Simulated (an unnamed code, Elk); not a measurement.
# CuAgI2 (model structure): second-harmonic generation and kin

How strongly does CuAgI2 (model structure) double the frequency of light? The structure is a model built here, which may or may not match a known phase. It was built so: 1 of the 2 Cu atoms of the cell replaced by Ag in the P6_3mc structure of CuI. The cell is first relaxed with the unnamed code.

Method: DFT, LDA, all-electron APW+lo, Dirac cores, scalar-relativistic bands, independent-particle optical response without local fields, in Elk 11.2.3 (patched build).

Report form: the programs' logs are mostly left out.

## Step 1: Starting point

The structure is trigonal, space group P3m1 (No. 156). Conventional cell: a = 4.403 Å, b = 4.403 Å, c = 7.243 Å, α = 90.00°, β = 90.00°, γ = 120.00°. Nearest to I lie 3 Cu at 2.68 Å and 1 Ag at 2.79 Å. I has 3 Ag at 2.68 Å and 1 Cu at 2.79 Å nearest. Nearest to Ag lie 4 I at 2.68 to 2.79 Å. Nearest to Cu lie 4 I at 2.68 to 2.79 Å. 1 of the 2 Cu atoms of the cell replaced by Ag in the P6_3mc structure of CuI. Farther neighbours and most contacts between anions are not listed.

## Step 2: Relaxation

Spectra hang on bond lengths, so the cell is first brought to its minimum.

This step: DFT, LDA, plane-wave PAW, default files, scalar-relativistic, relaxation (unnamed code).

input.yaml reads:

```yaml
crystal:
  lattice:
    - [4.40303875, 0.0, 0.0]
    - [-2.20151937, 3.81314341, 0.0]
    - [0.0, 0.0, 7.24304982]
  atoms:
    - { symbol: I, position: [0.66666667, 0.33333333, 0.885] }
    - { symbol: I, position: [0.33333333, 0.66666667, 0.385] }
    - { symbol: Ag, position: [0.66666667, 0.33333333, 0.5] }
    - { symbol: Cu, position: [0.33333333, 0.66666667, 0.0] }
kpoints:
  mp_grid: { grid: [6, 6, 3] }
scf:
  occupations: { method: fermi_dirac, width: 0.05 }
hamiltonian:
  xc: lda
output:
  forces: true
  stress: true
relax:
  f_tol: 0.02
  max_steps: 50
  cell: {}
```

Launch:

```sh
$ dft run input.yaml --threads 2 --pin off --max-ram 5120MiB --backend cpu --events-out ev --progress --plain --runs-dir out
```

Run time: 22 s. Hardware: 2 threads of Arm Neoverse V2, shared host; peak memory 0.4 GiB.

Relaxation path:

```
step  energy less that of the first step (eV)  largest force component (eV/Å)  pressure (GPa)  volume (Å³)
   1                                   0.0000                          0.9629           -1.95       121.61
   2                                  -0.1863                          0.3639           -0.95       116.48
   3                                  -0.2217                          0.0567            0.17       113.10
   4                                  -0.2280                          0.0370           -0.19       113.65
   5                                  -0.2286                          0.0065            0.03       113.13
  6*                                  -0.2265                          0.0066            0.03       113.13
```

Relaxation steps marked * repeat the geometry before them on a plane-wave basis chosen anew for their cell, so energy and pressure can jump there.

Forces are held to the 6 operations that the run works with; a distortion that breaks them can't arise in this run.

```
conventional cell, symmetrised  before  after  change
                         a (Å)   4.403  4.257  -3.3 %
                         b (Å)   4.403  4.257  -3.3 %
                         c (Å)   7.243  7.210  -0.5 %
              volume (Å³/atom)   30.40  28.28  -7.0 %
```

The atoms that moved most (Å, as changes of fractional coordinates times the final cell):

```
atom     dx     dy      dz  length
  I2  0.000  0.000  -0.225   0.225
 Ag3  0.000  0.000   0.147   0.147
  I1  0.000  0.000   0.073   0.073
 Cu4  0.000  0.000   0.006   0.006
```

Final coordinates:

```cif
data_structure
_symmetry_space_group_name_H-M 'P 1'
_symmetry_Int_Tables_number 1
_cell_length_a 4.2566
_cell_length_b 4.2566
_cell_length_c 7.2096
_cell_angle_alpha 90.000
_cell_angle_beta 90.000
_cell_angle_gamma 120.000
_cell_volume 113.13
loop_
_atom_site_label
_atom_site_type_symbol
_atom_site_fract_x
_atom_site_fract_y
_atom_site_fract_z
_atom_site_occupancy
I1 I 0.66667 0.33333 0.89511 1
I2 I 0.33333 0.66667 0.35378 1
Ag3 Ag 0.66667 0.33333 0.52033 1
Cu4 Cu 0.33333 0.66667 0.00078 1
```

The relaxation ends with a largest force component of 0.0066 eV/Å and a pressure of 0.03 GPa.

## Step 3: Ground state

First the ground state: is it a metal or has it a gap?

This step: DFT, LDA, all-electron APW+lo, Dirac cores, scalar-relativistic bands, ground state (Elk 11.2.3 (patched build)).

elk.in reads:

```
tasks
  0
  120

xctype
  3

nempty
  10

lorbcnd
  .true.

rgkmax
  7.0

swidth
  0.0018375

maxscl
  100

epsengy
  1e-05

sppath
  './'

avec
  8.0438499773 -0.0000000053 0.0000000000
  -4.0219249840 6.9661784273 0.0000000000
  0.0000000000 0.0000000000 13.6241672811

atoms
  3
  'I.in'
  2
  0.6666666667 0.3333333333 0.8951112597   0.000 0.000 0.000
  0.3333333333 0.6666666667 0.3537790418   0.000 0.000 0.000
  'Ag.in'
  1
  0.6666666667 0.3333333333 0.5203266549   0.000 0.000 0.000
  'Cu.in'
  1
  0.3333333333 0.6666666667 0.0007830436   0.000 0.000 0.000

ngridk
  6 6 3

vkloff
  0.5000 0.5000 0.5000
```

Launch:

```sh
$ OMP_NUM_THREADS=2 elk
```

Numbers from this step:

```
total energy           : -21191 Ha
Fermi energy           : 4.820 eV
DOS at the Fermi level : 2.85e-8 states/eV/cell
gap on the k-mesh      : 1.841 eV
direct gap on the mesh : 1.841 eV
```

There is a gap, 1.84 eV on this mesh (points off the mesh can give less).

## Step 4: Independent particles

The spectrum is a sum over vertical transitions between filled and empty bands at the fixed density, so many empty bands are needed.

This step: DFT, LDA, all-electron APW+lo, Dirac cores, scalar-relativistic bands, independent-particle optical response without local fields (Elk 11.2.3 (patched build)).

elk.in, as its differences from that of step 3:

```diff
@@ -1,4 +1,7 @@
 tasks
-  0
-  120
+  121
+
+optcomp
+  1 1
+  3 3
 
@@ -17,9 +20,7 @@
 swidth
-  0.0018375
+  0.0055124
 
-maxscl
-  100
-
-epsengy
-  1e-05
+wplot
+  400 100 0
+  0.0 0.55124
```

Launch:

```sh
$ OMP_NUM_THREADS=2 elk
```

This step gave:

```
electronic dielectric constant ε∞, mean over x, y and z (by symmetry where fewer were run) : 6.481
```

Sum at mesh points, not converged in k; values under the direct gap are tails of Lorentzian lines. The Im ε by photon energy; read off at these points:

```
photon energy (eV)   E ∥ x   E ∥ z
              0.00       0       0
              0.50  0.0445  0.0467
              1.00   0.113   0.112
              1.50   0.340   0.272
              2.00    1.64    1.62
              2.50    1.29    2.51
              3.00    2.32    4.60
              3.50    3.72    4.04
              3.86    5.29    5.27
              4.00    5.12    5.60
              4.50    4.73    7.02
              5.00    6.65    7.05
              5.29    8.20    8.68
              5.50    8.13    9.27
              6.00    7.77    7.87
              6.41    7.89    7.04
              6.50    7.83    6.97
              7.00    7.01    5.84
              7.50    7.00    6.94
              8.00    4.63    5.27
              8.50    3.87    4.30
              9.00    3.54    3.20
              9.50    2.72    3.14
             10.00    2.59    2.63
             10.50    2.13    2.04
             11.00    1.77    1.57
             11.50    1.53    1.27
             12.00    1.31    1.05
             12.50    1.17    1.13
             13.00    1.09    1.11
             13.50   0.965   0.929
             14.00   0.861   0.907
             14.50   0.797   0.832
```

The Im ε (E ∥ x) has its highest peak at 5.29 eV. 

## Step 5: Second-harmonic generation with scissors of 2 eV

χ(2) couples two photons to one and vanishes in a crystal with a centre of inversion.

This step: DFT, LDA, all-electron APW+lo, Dirac cores, scalar-relativistic bands, independent-particle second-harmonic generation (Elk 11.2.3 (patched build)).

elk.in, as its differences from that of step 4:

```diff
@@ -1,7 +1,9 @@
 tasks
-  121
+  125
 
 optcomp
-  1 1
-  3 3
+  1 1 2
+  1 1 3
+  3 1 1
+  3 3 3
 
@@ -20,7 +22,10 @@
 swidth
-  0.0055124
+  0.0036749
 
 wplot
-  400 100 0
-  0.0 0.55124
+  240 100 0
+  0.0 0.2205
+
+scissor
+  0.073499
```

Launch:

```sh
$ OMP_NUM_THREADS=2 elk
```

Read-outs, printed or worked out from the files:

* largest chi(2) component at low energy: 1.690 pm/V
* largest chi(2) at a resonance: 99.07 pm/V

Sum at mesh points, not converged in k. Table of |χ(2)(−2ω;ω,ω)| by pump photon energy:

```
pump photon energy (eV)  xxy (pm/V)  xxz (pm/V)  zxx (pm/V)  zzz (pm/V)
                   0.25        1.71       0.373       0.265        1.27
                   0.50        1.75       0.395       0.312        1.31
                   0.75        1.84       0.435       0.405        1.37
                   1.00        1.96       0.500       0.576        1.48
                   1.25        2.13       0.608       0.905        1.67
                   1.50        2.31       0.798        1.63        2.01
                   1.75        2.37        1.19        3.79        3.02
                   2.00        5.08        2.71        12.0        7.56
                   2.25        7.41        3.61        7.18        7.56
                   2.50        6.20        7.91        3.27        24.2
                   2.75        13.1       0.721        18.8        37.7
                   3.00        26.6        11.8        15.1        19.3
                   3.25        34.2        18.4        21.6        78.4
                   3.50        49.8        25.1        15.0        67.7
                   3.75        78.5        50.9        43.2        82.2
                   4.00        74.0        35.4        41.5        33.0
                   4.25        81.0        21.8        31.1        34.0
                   4.50        65.6        26.7        11.3        15.1
                   4.75        47.8        31.2        40.8        95.3
                   5.00        15.4        33.2        20.6        54.5
                   5.25        7.74        13.6        26.2        22.5
                   5.50        16.3        17.3        8.84        35.7
                   5.75        10.7        9.42        21.8        22.5
```

## Step 6: Summary of results

```json
{"electronic dielectric constant ε∞, mean over x, y and z (by symmetry where fewer were run) (independent particles)": "6.48", "largest chi(2) component at low energy (second-harmonic generation with scissors of 2 eV, xxy)": "1.69 pm/V"}
```

The largest component at low energy is 1.69 pm/V with a scissors shift of 2 eV; the highest resonance of the components run reaches 99 pm/V on the program's fine grid, a height that hangs on mesh and broadening. Excitons and phonon-assisted transitions are missing, and so are local fields; LDA gaps are as a rule too small, which pulls the onset down and ε∞ up. Spin-orbit coupling is left out although heavy atoms are present. In the base run the sum runs over mesh points 0.29 Å⁻¹ apart with no interpolation, so peaks are partly noise of the mesh and static values carry its error. The mesh is shifted off Γ, so gaps read from it can miss the band edges. These are independent-particle sums without local fields or excitons; the scissors shift is typed, and χ(2) falls as the gap grows. Far below the gap xxz and zxx should agree (Kleinman symmetry); they don't here, so these values are doubtful. Second-order sums converge slowly in k, and this mesh is coarse, so single components can be off by a large factor.

[Machine, clock and banner lines and Python warnings are left out of the logs.]

[Logs are printed without paths, hosts, clocks, repeated set-up lines and the standing remarks that a program may print on its own settings, such as how far it seeks lower states.]

[Hosts, paths, dates, database ids (printed as entryN), source tags and the programs' standing remarks are cut or masked in the printed files.]
